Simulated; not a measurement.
# Angle-resolved view of monolayer CrClO

How far below the vacuum do the levels of monolayer CrClO lie, and where along the normal do they sit?

Method: DFT, LDA+U, plane-wave PAW, default files, scalar-relativistic, in the first sound run; inputs show where later runs differ.

## 1. The starting structure

Symmetry: Pmmn, No. 59, orthorhombic system. Conventional cell: a = 3.190 Å, b = 3.867 Å, c = 7.952 Å, α = 90.00°, β = 90.00°, γ = 90.00°. Nearest to Cr lie 4 O at 1.98 to 2.03 Å and 2 Cl at 2.32 Å. Nearest to Cl lie 2 Cr at 2.32 Å. Nearest to O lie 4 Cr at 1.98 to 2.03 Å. Farther neighbours and most contacts between anions are not listed.

As a file:

```cif
data_structure
_symmetry_space_group_name_H-M 'P 1'
_symmetry_Int_Tables_number 1
_cell_length_a 3.1901
_cell_length_b 3.8666
_cell_length_c 7.9525
_cell_angle_alpha 90.000
_cell_angle_beta 90.000
_cell_angle_gamma 90.000
_cell_volume 98.09
loop_
_atom_site_label
_atom_site_type_symbol
_atom_site_fract_x
_atom_site_fract_y
_atom_site_fract_z
_atom_site_occupancy
Cr1 Cr 0.50000 0.50000 0.89396 1
Cr2 Cr 0.00000 0.00000 0.10604 1
Cl3 Cl 0.50000 0.00000 0.31858 1
Cl4 Cl 0.00000 0.50000 0.68142 1
O5 O 0.00000 0.50000 0.05218 1
O6 O 0.50000 0.00000 0.94782 1
```

## 2. The crystal that the slab is cut from

The crystal itself, as given and without relaxation, is the reference for what the surface changes.

File input.yaml:

```yaml
crystal:
  lattice:
    - [3.19007562, 0.0, 0.0]
    - [0.0, 3.86656054, 0.0]
    - [0.0, 0.0, 7.95246044]
  atoms:
    - { symbol: Cr, position: [0.5, 0.5, 0.89395968], spin: 3.0 }
    - { symbol: Cr, position: [0.0, 0.0, 0.10604032], spin: 3.0 }
    - { symbol: Cl, position: [0.5, 0.0, 0.31857806] }
    - { symbol: Cl, position: [0.0, 0.5, 0.68142194] }
    - { symbol: O, position: [0.0, 0.5, 0.0521821] }
    - { symbol: O, position: [0.5, 0.0, 0.9478179] }
magnetization:
  spin_polarized: true
kpoints:
  mp_grid: { grid: [8, 8, 4] }
scf:
  occupations: { method: fermi_dirac, width: 0.02 }
  n_extra_bands: 12
hamiltonian:
  xc: lda
  pseudopotentials: { kind: paw }
  hubbard: [{ species: Cr, l: d, u_eff: 3.7 }]
output:
  forces: true
  stress: true
  efg: { contact_densities: true }
  dos:
    projected: true
    de: 0.05
    e_range: [-30, 12]
    nscf_kmesh: { grid: [12, 10, 6] }
```

Run with:

```sh
dft run input.yaml --threads 4 --pin off --max-ram 12288MiB --backend cpu --events-out ev --progress --plain --runs-dir out
```

Numbers of over 12 decimals in the logs are rounded to 6 here.

The log of the run:

```text
Cr: projections on atomic orbitals take those of the free atom [Ne] 3s2 3p6 3d5 4s1, of charge +0.00 (hamiltonian.pseudopotentials.projection_atoms); the dataset's partial waves leave at most 7.0e-7 of an orbital's norm unspanned inside its sphere
Cl: projections on atomic orbitals take those of the free atom [Ne] 3s2 3p5, of charge +0.00 (hamiltonian.pseudopotentials.projection_atoms); the dataset's partial waves leave at most 2.1e-7 of an orbital's norm unspanned inside its sphere
O: projections on atomic orbitals take those of the free atom [He] 2s2 2p4, of charge +0.00 (hamiltonian.pseudopotentials.projection_atoms); the dataset's partial waves leave at most 1.9e-8 of an orbital's norm unspanned inside its sphere
scf.n_extra_bands = 12 over 27 filled bands (N_el = 54.0): the run solves 39 bands
Engine: dft, x86_64-unknown-linux-gnu
Pseudopotentials: kind: paw
Pseudopotential: Cr, paw, valence charge 14, recommended cutoff 420 eV (normal), Cr.paw
Pseudopotential: Cl, paw, valence charge 7, recommended cutoff 420 eV (normal), Cl.paw
Pseudopotential: O, paw, valence charge 6, recommended cutoff 420 eV (normal), O.paw
Functional definition: SPW92
  exchange = slater_x
  correlation = pw_c
Crystal: 6 atoms, lattice volume = 98.091 Å³
Basis set: ecut = 420 eV, 1949 PW (Γ)
Bands: 39, of which v1, the nominal top of the filled ones, is band 27 counted from 1 (26 counted from 0)
Symmetry: 8 space group operations
Space group: Pmmn (ITA 59), of the structure as read, at distance tolerance 4.6e-5 Å
Magnetic group: BNS 59.405 (UNI 503), of the structure as read, at distance tolerance 4.6e-5 Å
k-points: 75 of 256
Non-local potential: Cr, projectors of the file, l = 0: 3, l = 1: 2, l = 2: 3, l = 3: 1
Non-local potential: Cl, projectors of the file, l = 0: 2, l = 1: 2, l = 2: 2
Non-local potential: O, projectors of the file, l = 0: 2, l = 1: 2, l = 2: 1
PAW form: soft (Blöchl's): semilocal exchange-correlation on the pseudo side does not see the compensation charge
PAW frozen core: Cr, regenerated for the run's functional, and the local potential with it (the file was generated under x = pbe(κ = 0.804, μ = 0.219515), c = pbe(β = 0.066725))
PAW frozen core: Cl, regenerated for the run's functional, and the local potential with it (the file was generated under x = pbe(κ = 0.804, μ = 0.219515), c = pbe(β = 0.066725))
PAW frozen core: O, regenerated for the run's functional, and the local potential with it (the file was generated under x = pbe(κ = 0.804, μ = 0.219515), c = pbe(β = 0.066725))
PAW one-centre angular grid: Cr, 590 points (default); XC on 64 Gauss nodes
PAW one-centre angular grid: Cl, 110 points (default); XC on 64 Gauss nodes
PAW one-centre angular grid: O, 110 points (default); XC on 64 Gauss nodes
Initial density: superposition of atomic densities (chi_scale 0.1, normalization cell, long waves kept (reshape's long-wave potential 0.72 eV rms))
Starting moments: Σ|m| = 6 μB on 2 of 6 sites
Initial wavefunctions: pseudopotential atomic-orbital guess
Functional: x = slater, c = lda
SCF iter   1: F=—  HF=-9846.319221 eV  |F-HF|=—  |Δ(HF+E_count)|=         —  Δρ=8.45e-2 (↑8.45e-2 ↓4.24e-2)  dr2=4.98e1  dr2_m=7.98e-1  M=6.000 μB ∫|m|=8.070 μB  β_m=1.00  ethr=3.10e-3  ⟨swp⟩=6.8  Hψ=24997  notcnv=0
preconditioner: auto → Kerker (q_TF=auto, 2.470 Å⁻¹)  [metal: Δε(μ)=0.003 eV  Ē_g=11.586 eV  σ=0.020 eV  W_gap=0.04  n_scr=22 (ndim 8)  ℏωp=23.1 eV  f_vac=0.118  D(μ)=0.62/eV (n_scr^D=2)]
spin=Collinear: Kerker preconditioning applied to the charge; magnetization (m = ρ↑ − ρ↓) channel mixes plain (no charge-response kernel on spin).
SCF iter   2: F=—  HF=-9843.859432 eV  |F-HF|=—  |Δ(HF+E_count)|=    2.46e0  Δρ=3.29e-2 (↑3.29e-2 ↓2.19e-2)  dr2=6.74e0  dr2_m=2.55e-1  M=6.000 μB ∫|m|=7.276 μB  β_m=0.30  ethr=3.10e-3  ⟨swp⟩=2.9  Hψ=12392  notcnv=0  defer=586
SCF iter   3: F=—  HF=-9844.064323 eV  |F-HF|=—  |Δ(HF+E_count)|=   2.05e-1  Δρ=2.45e-2 (↑2.45e-2 ↓1.52e-2)  dr2=3.74e0  dr2_m=1.60e-1  M=6.000 μB ∫|m|=7.157 μB  β_m=0.30  ethr=3.10e-3  ⟨swp⟩=2.3  Hψ=8566  notcnv=0  defer=633
SCF iter   4: F=—  HF=-9843.965429 eV  |F-HF|=—  |Δ(HF+E_count)|=   9.89e-2  Δρ=1.43e-2 (↑1.43e-2 ↓1.16e-2)  dr2=1.06e0  dr2_m=8.18e-2  M=6.000 μB ∫|m|=7.085 μB  β_m=0.30  ethr=3.10e-3  ⟨swp⟩=2.3  Hψ=8752  notcnv=0  defer=670
SCF iter   5: F=—  HF=-9843.977643 eV  |F-HF|=—  |Δ(HF+E_count)|=   1.22e-2  Δρ=1.56e-2 (↑1.56e-2 ↓1.18e-2)  dr2=4.18e-1  dr2_m=8.90e-2  M=6.000 μB ∫|m|=6.890 μB  β_m=0.30  ethr=1.97e-3  ⟨swp⟩=2.8  Hψ=10069  notcnv=0  defer=687
SCF iter   6: F=—  HF=-9844.065983 eV  |F-HF|=—  |Δ(HF+E_count)|=   8.83e-2  Δρ=8.97e-3 (↑8.97e-3 ↓8.91e-3)  dr2=1.48e-1  dr2_m=4.20e-2  M=6.000 μB ∫|m|=6.857 μB  β_m=1.00  ethr=7.74e-4  ⟨swp⟩=2.5  Hψ=7956  notcnv=0  defer=711
SCF iter   7: F=—  HF=-9844.150635 eV  |F-HF|=—  |Δ(HF+E_count)|=   8.47e-2  Δρ=4.03e-3 (↑4.03e-3 ↓4.02e-3)  dr2=7.66e-2  dr2_m=5.13e-4  M=6.000 μB ∫|m|=6.822 μB  β_m=1.00  ethr=2.73e-4  ⟨swp⟩=2.0  Hψ=9104  notcnv=0  defer=726
SCF iter   8: F=—  HF=-9844.182353 eV  |F-HF|=—  |Δ(HF+E_count)|=   3.17e-2  Δρ=2.54e-3 (↑2.54e-3 ↓1.86e-3)  dr2=1.40e-2  dr2_m=1.46e-3  M=6.000 μB ∫|m|=6.745 μB  β_m=0.30  ethr=1.42e-4  ⟨swp⟩=2.2  Hψ=7211  notcnv=0  defer=732
SCF iter   9: F=—  HF=-9844.207213 eV  |F-HF|=—  |Δ(HF+E_count)|=   2.49e-2  Δρ=1.59e-3 (↑1.05e-3 ↓1.59e-3)  dr2=2.57e-3  dr2_m=9.97e-4  M=6.000 μB ∫|m|=6.719 μB  β_m=0.30  ethr=2.59e-5  ⟨swp⟩=2.0  Hψ=10009  notcnv=0  defer=734
SCF iter  10: F=—  HF=-9844.222037 eV  |F-HF|=—  |Δ(HF+E_count)|=   1.48e-2  Δρ=2.66e-3 (↑2.66e-3 ↓6.31e-4)  dr2=6.07e-3  dr2_m=2.14e-3  M=6.000 μB ∫|m|=6.680 μB  β_m=0.30  ethr=4.77e-6  ⟨swp⟩=2.7  Hψ=10677  notcnv=0  defer=734
[...]
SCF iter  14: F=—  HF=-9844.240823 eV  |F-HF|=—  |Δ(HF+E_count)|=   1.79e-3  Δρ=1.04e-3 (↑1.04e-3 ↓9.25e-4)  dr2=3.44e-5  dr2_m=8.60e-4  M=6.000 μB ∫|m|=6.609 μB  β_m=0.30  ethr=1.06e-7  ⟨swp⟩=2.1  Hψ=8177  notcnv=0  defer=734
SCF iter  15: F=—  HF=-9844.241964 eV  |F-HF|=—  |Δ(HF+E_count)|=   1.14e-3  Δρ=9.71e-4 (↑6.79e-4 ↓9.71e-4)  dr2=1.01e-4  dr2_m=6.09e-4  M=6.000 μB ∫|m|=6.599 μB  β_m=0.30  ethr=6.37e-8  ⟨swp⟩=2.0  Hψ=9186  notcnv=0  defer=734
Mixer restart at iter 15: flushing history
spin-set hold released at iteration 15 (site moments' squared step at or under half its running peak, from the soft ceiling on): the magnetisation degrees of freedom join the quasi-Newton model from the next iteration; the mixer history was flushed
SCF iter  16: F=—  HF=-9844.242636 eV  |F-HF|=—  |Δ(HF+E_count)|=   6.71e-4  Δρ=8.25e-4 (↑8.25e-4 ↓7.14e-4)  dr2=1.23e-5  dr2_m=5.32e-4  M=6.000 μB ∫|m|=6.588 μB  β_m=0.65  ethr=6.37e-8  ⟨swp⟩=1.5  Hψ=6823  notcnv=0  defer=734
SCF iter  17: F=—  HF=-9844.243761 eV  |F-HF|=—  |Δ(HF+E_count)|=   1.13e-3  Δρ=5.38e-4 (↑2.75e-4 ↓5.38e-4)  dr2=7.10e-5  dr2_m=1.39e-4  M=6.000 μB ∫|m|=6.564 μB  β_m=0.80  ethr=2.29e-8  ⟨swp⟩=2.9  Hψ=11737  notcnv=0  defer=734
SCF iter  18: F=—  HF=-9844.243964 eV  |F-HF|=—  |Δ(HF+E_count)|=   2.04e-4  Δρ=1.23e-4 (↑1.23e-4 ↓4.42e-5)  dr2=1.04e-5  dr2_m=5.61e-6  M=6.000 μB ∫|m|=6.543 μB  β_m=0.88  ethr=2.29e-8  ⟨swp⟩=2.5  Hψ=10125  notcnv=0  defer=734
SCF iter  19: F=—  HF=-9844.243968 eV  |F-HF|=—  |Δ(HF+E_count)|=   4.03e-6  Δρ=4.47e-5 (↑2.27e-5 ↓4.47e-5)  dr2=4.09e-6  dr2_m=1.56e-7  M=6.000 μB ∫|m|=6.542 μB  β_m=0.92  ethr=1.92e-8  ⟨swp⟩=2.1  Hψ=7509  notcnv=0  defer=734
SCF iter  20: F=—  HF=-9844.243968 eV  |F-HF|=—  |Δ(HF+E_count)|=   4.22e-7  Δρ=1.89e-5 (↑1.89e-5 ↓9.21e-6)  dr2=6.18e-7  dr2_m=2.92e-8  M=6.000 μB ∫|m|=6.542 μB  β_m=0.83  ethr=7.57e-9  ⟨swp⟩=2.1  Hψ=7452  notcnv=0  defer=734
SCF iter  21: F=—  HF=-9844.243968 eV  |F-HF|=—  |Δ(HF+E_count)|=   1.68e-7  Δρ=2.79e-6 (↑2.79e-6 ↓2.13e-6)  dr2=1.19e-7  dr2_m=6.51e-10  M=6.000 μB ∫|m|=6.542 μB  β_m=0.92  ethr=1.14e-9  ⟨swp⟩=2.4  Hψ=9127  notcnv=0  defer=734
SCF iter  22: F=-9844.243967 eV  HF=-9844.243968 eV  |F-HF|=4.65e-8  |Δ(HF+E_count)|=   6.82e-9  Δρ=1.90e-6 (↑1.90e-6 ↓1.23e-6)  dr2=5.82e-8  dr2_m=2.81e-10  M=6.000 μB ∫|m|=6.542 μB  ethr=1.85e-10  ⟨swp⟩=11.3  Hψ=22758  notcnv=0
SCF 1 converged in 22 iterations: F = -9844.243967 eV  dr2 = 5.82e-8
  greatest PAW one-centre occupation: 1.000 electrons in one spin orbital (limit 2), on the Cr atom at site 1 (counted from 0), in its partial waves of l = 0
NSCF: frozen V_eff on 168 k-points
SCF converged after 22 iterations
Magnetization: 6.0000 μB (30.0000 up, 24.0000 down)
Absolute magnetization: 6.5404 μB (∫|ρ↑−ρ↓|, with the PAW one-centre terms)
Spin contamination: 0.1027 ħ² per cell (⟨S²⟩ above its minimum at these occupations)
Per-site moments (μB) at R_I (Å): [(2.495991, 0.816814), (2.495991, 0.816814), (-0.034700, 0.958645), (-0.034700, 0.958645), (-0.063213, 0.816814), (-0.063213, 0.816814)]
Free energy (F): -9844.243967 eV
Harris-Foulkes:  -9844.243968 eV  (|F-HF|=4.65e-8)
Internal energy: -9844.243967 eV  (E = F + TS)
E sigma→0 (E₀):  -9844.243967 eV
Fermi energy:    6.464114 eV
--- Per-component energies (eV) ---
  E_band       = -708.370842
  E_kinetic    = 1348.276326
  E_local      = -8287.420846  (includes V_loc(G=0)·N_el)
  E_nonlocal   = 330.050614
  E_hartree    = 3617.819047
  E_xc         = -629.692786
  E_vxc        = -779.338201  (∫ρ·V_xc dr)
  E_hubbard    = 4.042450  (on-site DFT+U / exact-exchange correction)
  E_vhub       = -8.250021  (the Hubbard potential's part of the band-sum identity)
  E_paw        = -3826.684933  (= ΣΔE_a)
  E_vpaw       = -547.357198  (= ΣTr[D̂ρ^β])
  E_aug_tail   = 0.005920  (compensation charges beyond the density's cutoff)
  E_ewald      = -2401.944835
  E_core_change = 1.305076  (= ΣΔE_core)
  E_smearing   = -0.000000  (= −TS)
  E_closure    = -0.000000  (closes the sum)
  Σ components = -9844.243967   (vs F -9844.243967, Δ=0.00e0)
--- Forces (eV/Å), atoms counted from 1 ---
  atom   1  Cr    -0.00000000     0.00000000     0.14876402
  atom   2  Cr     0.00000000    -0.00000000    -0.14876402
  atom   3  Cl     0.00000000    -0.00000000    -0.22016335
  atom   4  Cl    -0.00000000     0.00000000     0.22016335
  atom   5  O      0.00000000    -0.00000000    -0.21864860
  atom   6  O     -0.00000000     0.00000000     0.21864860
  max |Σ_I F_I| component: 2.78e-17 eV/Å
--- Stress (GPa, compression-positive) ---
       -4.007889       0.000000       0.000000
        0.000000      -3.904841       0.000000
        0.000000       0.000000      -3.559098
  P = ⅓ Tr σ = -3.8239 GPa (-38.239 kbar)
--- PAW observables at the nuclei: V_zz in 10²¹ V/m², potentials from the cell's mean, atoms counted from 1 ---
  atom   1  Cr V_zz =    -1.665587   η = 0.1014   by run symmetry: allowed
            electrostatic potential = -2853.868692 V   contact ρ = 75860.864157 e/Å³   contact ρ_s (e/Å³): all electrons -1.522281, valence +4.418472
  atom   2  Cr V_zz =    -1.665587   η = 0.1014   by run symmetry: allowed
            electrostatic potential = -2853.868692 V   contact ρ = 75860.864157 e/Å³   contact ρ_s (e/Å³): all electrons -1.522281, valence +4.418472
  atom   3  Cl V_zz =   -12.068411   η = 0.0392   by run symmetry: allowed
            electrostatic potential = -1775.871545 V   contact ρ = 23906.450718 e/Å³   contact ρ_s (e/Å³): all electrons -0.071764, valence -0.098888
  atom   4  Cl V_zz =   -12.068411   η = 0.0392   by run symmetry: allowed
            electrostatic potential = -1775.871545 V   contact ρ = 23906.450718 e/Å³   contact ρ_s (e/Å³): all electrons -0.071764, valence -0.098888
  atom   5  O  V_zz =    -2.115054   η = 0.5956   by run symmetry: allowed
            electrostatic potential = -620.234456 V   contact ρ = 2124.339316 e/Å³   contact ρ_s (e/Å³): all electrons -0.451423, valence -0.571682
  atom   6  O  V_zz =    -2.115054   η = 0.5956   by run symmetry: allowed
            electrostatic potential = -620.234456 V   contact ρ = 2124.339316 e/Å³   contact ρ_s (e/Å³): all electrons -0.451423, valence -0.571682
--- Band table (eV; the first three rows and the last of 150) ---
  k-point 0 ↑: bands = [... 23 lower, 3.5469, 3.5559, 3.6771, 4.4751, 4.5726, 5.3371, 5.6103, 7.4223, ... 8 higher]
  k-point 1 ↑: bands = [... 23 lower, 3.4446, 3.5890, 3.7135, 4.4392, 4.5408, 5.2318, 5.7025, 7.3725, ... 8 higher]
  k-point 2 ↑: bands = [... 23 lower, 3.4336, 3.5881, 3.7534, 4.3997, 4.5123, 5.1558, 5.7649, 7.3330, ... 8 higher]
  k-point 74 ↓: bands = [... 23 lower, 3.8138, 9.2357, 9.2357, 9.5460, 9.5460, 9.9252, 9.9252, 10.2002, ... 8 higher]
Occupation matrices written to <dir>
```

Run time: 21 s. Hardware: 4 threads of Intel Xeon Platinum 8488C (Sapphire Rapids), shared host; peak memory 1.1 GiB; 77 s of CPU time.

This step gave:

```
free energy                                    : -9844.2440 eV
Fermi energy                                   : 6.464 eV
magnetization                                  : 6 μB
absolute magnetization                         : 6.540 μB
site moments                                   : 2.496, 2.496, -0.03470, -0.03470, -0.06321, -0.06321 μB
symmetry operations                            : 8
pressure                                       : -3.824 GPa
gap on the k-mesh                              : 1.426 eV
zero of energy                                 : valence-band maximum
share of occupied states in no projected shell : 0.0073 of the occupied states in the window
```

Simulated valence spectra by photon energy, shown to 13 eV, since a deeper line would dwarf them at some energies; the 100 % can be that line's tail at the edge; this run's widths, added to any smearing of the DOS itself: Gaussian 0.6 eV, Lorentzian 0.1 eV plus 0.03 an eV of depth. The intensity by binding energy, zero at the valence-band maximum; values in % of the maximum within 13 eV:

```csv
binding energy (eV),21.2 eV,100 eV,600 eV,1486.7 eV,5414.7 eV
-1.0,1.02,1.12,1.07,1.10,1.30
-0.5,1.67,1.85,1.75,1.75,1.91
0.0,5.81,6.57,6.07,5.79,5.52
0.5,29.4,34.0,30.5,28.4,25.5
1.0,55.6,65.0,57.6,53.1,47.0
1.5,77.1,80.6,80.5,78.4,72.2
2.0,89.2,87.2,92.1,92.5,88.7
2.5,96.5,95.6,96.6,96.8,96.0
3.0,93.2,93.8,92.6,92.4,93.5
3.5,74.6,77.2,69.4,67.6,68.4
4.0,70.7,73.1,61.1,58.3,58.1
4.5,68.3,72.5,57.3,53.5,52.8
5.0,59.2,68.3,46.8,40.6,39.1
5.5,44.4,54.3,32.7,26.5,25.1
6.0,32.0,40.9,23.9,18.8,17.8
6.5,20.7,27.7,16.1,12.5,12.0
7.0,12.9,17.4,10.0,7.92,8.26
7.5,4.18,5.55,3.53,3.15,4.16
8.0,1.57,2.06,1.61,1.78,3.15
8.5,0.961,1.29,1.21,1.54,3.19
9.0,0.691,0.976,1.07,1.53,3.51
9.5,0.532,0.808,1.03,1.63,4.04
10.0,0.426,0.718,1.08,1.84,4.83
10.5,0.352,0.680,1.19,2.18,5.99
11.0,0.296,0.687,1.40,2.71,7.74
11.5,-,0.749,1.76,3.58,10.5
12.0,-,0.897,2.41,5.10,15.4
12.5,-,1.23,3.72,8.17,25.3
```

Recipe: projected DOS times atomic cross section and asymmetry factor (unpolarised light, 54.7° from the beam), occupied states only, Fermi edge at 300 K, a Lorentzian width of 0.1 eV growing by 0.03 eV per eV of binding energy, and a resolution of 0.6 eV. Curves are cut 10 eV under the photon energy, above any shell that the free atom's threshold puts out of reach, or at the lower edge of the window: 11.2 eV at 21.2 eV, 20.3 eV at 100 eV, 20.3 eV at 600 eV, 20.3 eV at 1486.7 eV and 20.3 eV at 5414.7 eV. Matrix elements of the solid and inelastic losses aren't modelled, nor non-dipole terms, which matter above 3 keV.

Share of each shell in the spectrum's area (%), by photon energy:

```csv
shell,21.2 eV,100 eV,600 eV,1486.7 eV,5414.7 eV
Cr 4s,0.0,0.1,0.6,1.2,2.7
Cr 3d,21.9,44.5,22.8,10.6,2.1
Cl 3s,0.0,4.7,17.7,32.6,56.3
Cl 3p,40.5,15.2,30.9,28.5,15.7
O 2s,0.0,8.6,19.1,22.6,22.0
O 2p,37.5,26.8,8.8,4.3,1.2
```

At this lattice the functional leaves a pressure of -3.8 GPa, which narrows the bands against the functional's own equilibrium.

(Continued in part 2 of 5.)

[Logs are printed without paths, hosts, clocks, repeated set-up lines and the standing remarks that a program may print on its own settings, such as how far it seeks lower states.]

[Hosts, paths, dates, database ids (printed as entryN), source tags and the programs' standing remarks are cut or masked in the printed files.]

[Maps of the electrostatic potential energy from the program leave out the sawtooth potential of an applied field or a dipole correction, so their vacuum need not be flat; work functions include it.]
